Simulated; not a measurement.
# Formation energy and levels of the vacancy V_O (site 2) in NbPO5 (P4/nmm)

Charge states of V_O (site 2) in NbPO5 (P4/nmm), set against the band edges. Model: a cell of 56 host atoms with 1 O taken out.

Calculated with an electronic-structure code; place-levels on PBEsol runs: charge-transition levels and formation energies with image-charge correction and potential alignment at the atomic sites.

### Step 1. Set-up

The cell holds 55 atoms: 8 Nb, 8 P and 39 O. Cell: a = 9.119 Å, b = 9.119 Å, c = 8.146 Å, α = 90.0°, β = 90.0°, γ = 90.0°. It derives from NbPO5 (space group P4/nmm). Nearest the centre at fractional (0.250, 0.250, 0.606): Nb3 at 1.77 Å, Nb31 at 2.30 Å, O19 at 2.82 Å, O9 at 2.82 Å, O17 at 2.82 Å, O11 at 2.82 Å, O46 at 2.84 Å, O37 at 2.84 Å.

Coordinates:

```xyz
55
Lattice="6.4483 6.4483 0.0000 -6.4483 6.4483 0.0000 0.0000 0.0000 8.1461" Properties=species:S:1:pos:R:3 pbc="T T T"
Nb   -3.2242    6.4483    0.9018
Nb    3.2242    6.4483    0.9018
Nb    0.0000    3.2242    3.1712
Nb    0.0000    9.6725    3.1712
P     0.0000    0.0000    2.0365
P     0.0000    6.4483    2.0365
P    -3.2242    3.2242    2.0365
P     3.2242    3.2242    2.0365
O     0.0000    5.1904    2.9175
O     0.0000   11.6387    2.9175
O     0.0000    1.2580    2.9175
O     0.0000    7.7063    2.9175
O     0.0000    3.2242    0.8671
O     0.0000    9.6725    0.8671
O    -3.2242    6.4483    3.2059
O     3.2242    6.4483    3.2059
O    -1.9662    3.2242    2.9175
O    -1.9662    9.6725    2.9175
O     1.9662    3.2242    2.9175
O     1.9662    9.6725    2.9175
O    -5.1904    6.4483    1.1555
O     1.2580    6.4483    1.1555
O    -3.2242    8.4145    1.1555
O     3.2242    8.4145    1.1555
O    -3.2242    4.4821    1.1555
O     3.2242    4.4821    1.1555
O    -1.2580    6.4483    1.1555
O     5.1904    6.4483    1.1555
Nb   -3.2242    6.4483    4.9749
Nb    3.2242    6.4483    4.9749
Nb    0.0000    3.2242    7.2443
Nb    0.0000    9.6725    7.2443
P     0.0000    0.0000    6.1096
P     0.0000    6.4483    6.1096
P    -3.2242    3.2242    6.1096
P     3.2242    3.2242    6.1096
O     0.0000    5.1904    6.9906
O     0.0000   11.6387    6.9906
O     0.0000    1.2580    6.9906
O     0.0000    7.7063    6.9906
O     0.0000    9.6725    4.9402
O    -3.2242    6.4483    7.2789
O     3.2242    6.4483    7.2789
O    -1.9662    3.2242    6.9906
O    -1.9662    9.6725    6.9906
O     1.9662    3.2242    6.9906
O     1.9662    9.6725    6.9906
O    -5.1904    6.4483    5.2285
O     1.2580    6.4483    5.2285
O    -3.2242    8.4145    5.2285
O     3.2242    8.4145    5.2285
O    -3.2242    4.4821    5.2285
O     3.2242    4.4821    5.2285
O    -1.2580    6.4483    5.2285
O     5.1904    6.4483    5.2285
```

The host's dielectric constants go in as inputs: (4.22, 4.22, 4.06) for the electrons alone, (14.19, 14.19, 7.81) with the ions, computed on the host (DFPT, PBEsol).

The cell's shortest repeat is 8.1 Å.

### Step 2. The runs of each charge state

A transition level is the Fermi level at which two charge states cost the same, so each charge needs its own total energy, at its own relaxed structure.

Random displacements of about 0.03 Å break the site symmetry at the start, so that the relaxation can reach a distorted minimum if there is one. Forces are taken at one point at (¼, ¼, ¼). The cell holds 1 electron more than the neutral one, with a uniform background that keeps it neutral on the whole. The electron count is odd, so at least one spin is unpaired; this run locks the moment at 1 μB.

One state's input; the others differ in charge, spin, start and seed, and in occupations where the table says so.

Contents of qm1_M1.relax/input.yaml:

```yaml
crystal:
  lattice:
    - [6.44834436, 6.44834436, 0.0]
    - [-6.44834436, 6.44834436, 0.0]
    - [0.0, 0.0, 4.07303905]
  atoms:
    - { symbol: Nb, position: [0.25, 0.75, 0.22141392] }
    - { symbol: Nb, position: [0.75, 0.25, 0.22141392] }
    - { symbol: Nb, position: [0.25, 0.25, 0.77858608] }
    - { symbol: Nb, position: [0.75, 0.75, 0.77858608] }
    - { symbol: P, position: [0.0, 0.0, 0.5] }
    - { symbol: P, position: [0.5, 0.5, 0.5] }
    - { symbol: P, position: [0.0, 0.5, 0.5] }
    - { symbol: P, position: [0.5, 0.0, 0.5] }
    - { symbol: O, position: [0.40245816, 0.40245816, 0.71630465] }
    - { symbol: O, position: [0.90245816, 0.90245816, 0.71630465] }
    - { symbol: O, position: [0.09754184, 0.09754184, 0.71630465] }
    - { symbol: O, position: [0.59754184, 0.59754184, 0.71630465] }
    - { symbol: O, position: [0.25, 0.25, 0.2128988] }
    - { symbol: O, position: [0.75, 0.75, 0.2128988] }
    - { symbol: O, position: [0.25, 0.75, 0.7871012] }
    - { symbol: O, position: [0.75, 0.25, 0.7871012] }
    - { symbol: O, position: [0.09754184, 0.40245816, 0.71630465] }
    - { symbol: O, position: [0.59754184, 0.90245816, 0.71630465] }
    - { symbol: O, position: [0.40245816, 0.09754184, 0.71630465] }
    - { symbol: O, position: [0.90245816, 0.59754184, 0.71630465] }
    - { symbol: O, position: [0.09754184, 0.90245816, 0.28369535] }
    - { symbol: O, position: [0.59754184, 0.40245816, 0.28369535] }
    - { symbol: O, position: [0.40245816, 0.90245816, 0.28369535] }
    - { symbol: O, position: [0.90245816, 0.40245816, 0.28369535] }
    - { symbol: O, position: [0.09754184, 0.59754184, 0.28369535] }
    - { symbol: O, position: [0.59754184, 0.09754184, 0.28369535] }
    - { symbol: O, position: [0.40245816, 0.59754184, 0.28369535] }
    - { symbol: O, position: [0.90245816, 0.09754184, 0.28369535] }
  supercell: [1, 1, 2]
  defects: [{ vacancy: 40 }]
total_charge: -1
basis:
  ecutwfc: 420
  xc_grid: 2
hamiltonian:
  xc: pbesol
kpoints:
  mp_grid: { grid: [1, 1, 1], shift: [0.25, 0.25, 0.25] }
magnetization:
  spin_polarized: true
  initial_magnetization: 1
  spin_locking: { lock_magnetization: hard }
scf:
  occupations: { method: fixed }
  max_iter: 80
output:
  forces: true
  charged_corrections: { epsilon: [4.22, 4.22, 4.06], static_epsilon: [14.19, 14.19, 7.81] }
relax:
  f_tol: 0.02
  max_steps: 80
  random_displacement: { amplitude: 0.03, seed: 8711 }
checkpoint:
  write: "../qm1_M1.relax.run"
  compress: false
  write_wavefunctions: true
  write_every: 100000
```

Run with:

```bash
> dft run input.yaml --threads 2 --pin off --max-ram 3768MiB --backend cpu --events-out ev --progress --plain --runs-dir out
```

The run of this state that the levels use, under PBEsol:

Contents of qm1_M1.point/input.yaml:

```yaml
crystal:
  checkpoint: "../qm1_M1.relax.run"
  host: checkpoint
total_charge: -1
basis:
  ecutwfc: 420
  xc_grid: 2
hamiltonian:
  xc: pbesol
kpoints:
  mp_grid: { grid: [1, 1, 1], shift: [0.25, 0.25, 0.25] }
magnetization:
  spin_polarized: true
  initial_magnetization: 1
  spin_locking: { lock_magnetization: hard }
scf:
  occupations: { method: fixed }
  max_iter: 80
output:
  forces: true
  eigenvalues: true
  charged_corrections:
    epsilon: [4.22, 4.22, 4.06]
    static_epsilon: [14.19, 14.19, 7.81]
    defect_position: [0.25, 0.25, 0.599823]
  eigenstates: { localisation: true }
  populations: true
  efg: {}
  band_densities: [{ bands: [v1, v1] }, { bands: [c1, c1] }]
  write_density: true
  write_potential: true
  volumetric_format: npy
  elf: true
checkpoint:
  read: "../qm1_M1.relax.run"
  write: "../qm1_M1.point.run"
  compress: false
  write_wavefunctions: false
  write_every: 100000
```

Relaxations under PBEsol at one point at (¼, ¼, ¼); times on 2 threads of Arm Neoverse V2, shared host:

```
charge  moment (μB)  occupations    outcome  steps  largest displacement against the far atoms (Å)     time
    −1            1        fixed  converged     21                                            0.40   17 min
     0            0        fixed  converged      9                                            0.13  2.1 min
    +1            1        fixed  converged     17                                            0.40   11 min
    +2            0        fixed  converged     10                                            0.43  2.4 min
```

Single points under PBEsol at one point at (¼, ¼, ¼); times on 2 threads of Arm Neoverse V2, shared host:

```csv
charge,moment (μB),occupations,outcome,time
−1,1,fixed,converged,47 s
0,0,fixed,converged,16 s
+1,1,fixed,converged,41 s
+2,0,fixed,converged,16 s
```

Distances (Å) from the ideal centre to the nearest atoms after relaxation with PBEsol:

```csv
charge,moment (μB),1.,2.,3.,4.,5.,6.
−1,1,Nb 2.15,Nb 2.32,O 2.79,O 2.80,O 2.80,O 2.81
0,0,Nb 1.70,Nb 2.23,O 2.76,O 2.78,O 2.78,O 2.78
+1,1,Nb 2.15,Nb 2.33,O 2.74,O 2.75,O 2.75,O 2.75
+2,0,Nb 2.18,Nb 2.30,O 2.68,O 2.68,O 2.74,O 2.75
```

### Step 3. Levels against the band edges, PBEsol

A charged cell interacts with its images and the background, and its potential has another zero than the host's. place-levels removes the first by a point-charge model, screened by the static dielectric constant since the ions have relaxed around the charge, and the second by comparing potentials at atoms far from the defect.

The host is a run of the defect-free crystal in the same cutoffs, grids and k-points, so that basis and sampling errors cancel in part in the differences. The host is run in a cell of 28 atoms on a matching mesh. Its band edges are searched through the zone by a band path, so the gap is smaller than, or equal to, that on the mesh. Chemical potentials are energies per atom of O (O2 molecule), run with the same functional and cutoff.

Contents of levels.point.yaml:

```yaml
host:
  run: host.point.run
states: [qm1_M1.point.run, q0.point.run, qp1_M1.point.run, qp2.point.run]
geometry_from:
  qm1_M1.point.run: qm1_M1.relax.run
  q0.point.run: q0.relax.run
  qp1_M1.point.run: qp1_M1.relax.run
  qp2.point.run: qp2.relax.run
  host.point.run: host.relax.run
chemical_potentials:
  O:
    energy: -558.282649
    dataset: "<sha256 of the dataset>"
```

Run with:

```bash
> dft place-levels levels.point.yaml -- --threads 2 --pin off --max-ram 3768MiB
```

Numbers of over 12 decimals in the logs are rounded to 6 here.

The program printed:

```text
[... repeated set-up lines and file paths are left out, and long positions are rounded to six places ...]
(+2/+1) 1.786 eV above the valence edge, 1.495 eV under the conduction edge
(+1/0) 3.382 eV above the valence edge, in the conduction band; not on the lower envelope
(0/-1) 2.648 eV above the valence edge, 0.633 eV under the conduction edge; not on the lower envelope
(+1/-1) 3.015 eV above the valence edge, 0.266 eV under the conduction edge: charges between them are lowest nowhere
formation energy of charge +2: +1.520 eV with the Fermi level at the valence edge
formation energy of charge +1: +3.305 eV with the Fermi level at the valence edge
formation energy of charge 0: +6.687 eV with the Fermi level at the valence edge
formation energy of charge -1: +9.335 eV with the Fermi level at the valence edge
  edges by pbesol, gap 3.281 eV; the host is sampled to repeats of 12.23 Å
  the defect's cells are sampled to repeats of 12.23 Å, like sampling
  charge +2: -63808.8321 eV with its correction of +0.810 eV, at epsilon [14.19, 14.19, 7.81], aligned at sites: +0.0097 eV, mean over 33 atomic sites at or beyond 4.07 Å from the host's site at [0.2500, 0.2500, 0.6065] by the defect at [0.2500, 0.2500, [...]
  charge +1: -63801.4504 eV with its correction of +0.236 eV, at epsilon [14.19, 14.19, 7.81], aligned at sites: +0.0382 eV, mean over 33 atomic sites at or beyond 4.07 Å from the host's site at [0.2500, 0.2500, 0.6065] by the defect at [0.2500, 0.2500, [...]
  charge 0: +0.000 eV for its dipole among its images, +0.003 omitted
  charge -1: -63784.2286 eV with its correction of +0.122 eV, at epsilon [14.19, 14.19, 7.81], aligned at sites: +0.0752 eV, mean over 33 atomic sites at or beyond 4.07 Å from the host's site at [0.2500, 0.2500, 0.6065] by the defect at [0.2500, 0.2500, [...]
  of states[3] (qp2.point.run): how wide its charge is, is not read beside other atoms or cores, and a band state would take no correction. [...]
  of states[2] (qp1_M1.point.run): how wide its charge is, is not read beside other atoms or cores, and a band state would take no correction. [...]
  of states[1] (q0.point.run): its alignment with the host at atomic sites is doubtful: the mean over the far sites moves by +0.0717 eV from their farther parts to their nearer, more than 0.05 eV. [...]
  of states[0] (qm1_M1.point.run): how wide its charge is, is not read beside other atoms or cores, and a band state would take no correction. [...]
```

It took 0.2 s on 2 threads of Arm Neoverse V2, shared host.

Levels between the charges placed, in eV above the valence top:

```
        gap (eV)  (+2/+1)  (+1/0)  (0/−1)
PBEsol      3.28     1.79    3.38    2.65
```

Corrections by state:

```
charge  moment (μB)  image terms and alignment (eV)  band filling (eV)                                 ε used  over the lowest of its charge, as the program ranks them, band filling apart (eV)
    +2          0.0                           0.810                  -  principal values (7.81, 14.19, 14.19)                                                                              0.000
    +1          1.0                           0.236                  -  principal values (7.81, 14.19, 14.19)                                                                              0.000
     0          0.0                           0.000                  -                                      -                                                                              0.000
    −1          1.0                           0.122                  -  principal values (7.81, 14.19, 14.19)                                                                              0.000
```

From the program's caveats on the states, each cut to its opening words:

- charge +2, +1 (1 μB), −1 (1 μB): how wide its charge is, is not read beside other atoms or cores, and a band state would take no correction
- charge +2: its alignment with the host at atomic sites is doubtful: the mean over the far sites moves by -0.0737 eV from their farther parts to their nearer, more than [...]
- charge +2: the far atoms show a dipole or second moment of the defect's charge, for which the correction takes or leaves out 0.389 eV: further moments aren't read, and [...]
- charge +2: its displacements don't fall off away from the defect: farther atoms stand 0.025 Å off the host's places
- charge +1 (1 μB): its alignment with the host at atomic sites is doubtful: the mean over the far sites moves by -0.1111 eV from their farther parts to their nearer, more than [...]
- charge +1 (1 μB): the far atoms show a dipole or second moment of the defect's charge, for which the correction takes or leaves out 0.154 eV: further moments aren't read, and [...]
- charge 0: its alignment with the host at atomic sites is doubtful: the mean over the far sites moves by +0.0717 eV from their farther parts to their nearer, more than [...]
- charge −1 (1 μB): its alignment with the host at atomic sites is doubtful: the mean over the far sites moves by -0.1578 eV from their farther parts to their nearer, more than [...]
- charge −1 (1 μB): 2 of its atoms bear a moment where their sites in the host bear none, a quarter or more of an element's: the host was run without spin, so run it with spin
- charge −1 (1 μB): flagged: stability check not made

Chemical potentials of the elements' reference phases, run alike. Formation energy by charge state (elemental references; gap 3.28 eV):

```
charge  at valence top (eV)  at conduction bottom (eV)  correction included (eV)
    +2                 1.52                       8.08                      0.81
    +1                 3.31                       6.59                      0.24
     0                 6.69                       6.69                      0.00
    −1                 9.33                       6.05                      0.12
```

(Fermi level (eV), lowest formation energy (eV)): (0.00, 1.52), (0.30, 2.12), (0.60, 2.71), (0.89, 3.31), (1.19, 3.90), (1.49, 4.50), (1.79, 5.10), (2.09, 5.39), (2.39, 5.69), (2.68, 5.99), (2.98, 6.29), (3.28, 6.05)

Transition levels lie at 1.79 eV (+2/+1) and 3.01 eV (+1/−1) above the valence top. The step +1/−1 skips a computed charge state: negative-U behaviour.

### Step 4. Another choice

The levels are placed again with one choice changed, to see how much they rest on it.

levels.try0.yaml is levels.point.yaml with these lines changed:

```diff
+epsilon: 5.54
+static_epsilon: 15.47
```

Run with:

```bash
> dft place-levels levels.try0.yaml -- --threads 2 --pin off --max-ram 3768MiB
```

The program printed:

```text
(+2/+1) 2.149 eV above the valence edge, 1.132 eV under the conduction edge
(+1/0) 3.588 eV above the valence edge, in the conduction band; not on the lower envelope
[...]
formation energy of charge +2: +0.950 eV with the Fermi level at the valence edge
formation energy of charge +1: +3.099 eV with the Fermi level at the valence edge
formation energy of charge 0: +6.687 eV with the Fermi level at the valence edge
formation energy of charge -1: +9.324 eV with the Fermi level at the valence edge
  edges by pbesol, gap 3.281 eV; the host is sampled to repeats of 12.23 Å
[... the lines on each state left out ...]
```

Wall time 0.2 s (2 threads of Arm Neoverse V2, shared host).

The change: single dielectric constants in place of the tensors, a third over their means.

Levels in eV above the valence top; the changed ones are not the defect's:

```csv
,gap (eV),(+2/+1),(+1/0),(0/−1)
changed,3.28,2.15,3.59,2.64
as set up,3.28,1.79,3.38,2.65
```

The largest shift is 0.36 eV.

### Step 5. Summary of results

- gap of the host: 3.28 eV (PBEsol)
- level (plus 2/plus 1): 1.79 eV above the valence top
- level (plus 1/0): 3.38 eV above the valence top, past the conduction bottom, not a change between lowest states
- level (0/minus 1): 2.65 eV above the valence top, not a change between lowest states
- level (plus 1/minus 1): 3.01 eV above the valence top
- lowest of the charges placed, just above the valence top (0.02 eV): +2
- lowest of the charges placed, just below the conduction bottom (0.02 eV): −1
- lowest formation energy at mid-gap of the charges run, elemental references: 4.80 eV

Of the charges placed (−1, 0, +1 and +2), the lowest changes at 1.79 eV (+2/+1) and 3.01 eV (+1/−1) above the valence top, in a gap of 3.28 eV. (+1/−1) passes over charge 0, which lies 0.37 eV above the two there; a lower structure or spin state of it, if missed, would change that. Charges above +2 and below −1 were not placed, so these runs say nothing of levels that involve them. States placed: +2 at 0 μB; +1 at 1 μB; 0 at 0 μB; −1 at 1 μB. Other spin states or structures, where not listed, weren't placed. Charge 0 ran without spin polarisation alone, with filled and empty levels under 1 eV apart; a triplet, if lower, would move its levels. The program doubts the alignment of potentials for at least one state, a sign that the cell is small. Keep in mind: one k-point off the zone centre stands for the whole zone; the images are only 8.1 Å apart; PBEsol makes the gap too small and tends to spread out bound carriers; where a gas molecule sets a chemical potential or the host's formation energy, its binding is uncorrected.

[Logs are printed without paths, hosts, clocks, repeated set-up lines and the standing remarks that a program may print on its own settings, such as how far it seeks lower states.]

[Hosts, paths, dates, database ids (printed as entryN), source tags and the programs' standing remarks are cut or masked in the printed files.]

[Where a table of states has a column of steps, it counts the stored structures, which are thinned; the runs took as many ionic steps or more.]

[A defect's name tells the site on which it was built; relaxed atoms can leave that site.]

[For some hosts the program warned that the k-mesh of the response run may be too coarse for force constants and the static dielectric constant; such warnings are not shown here.]
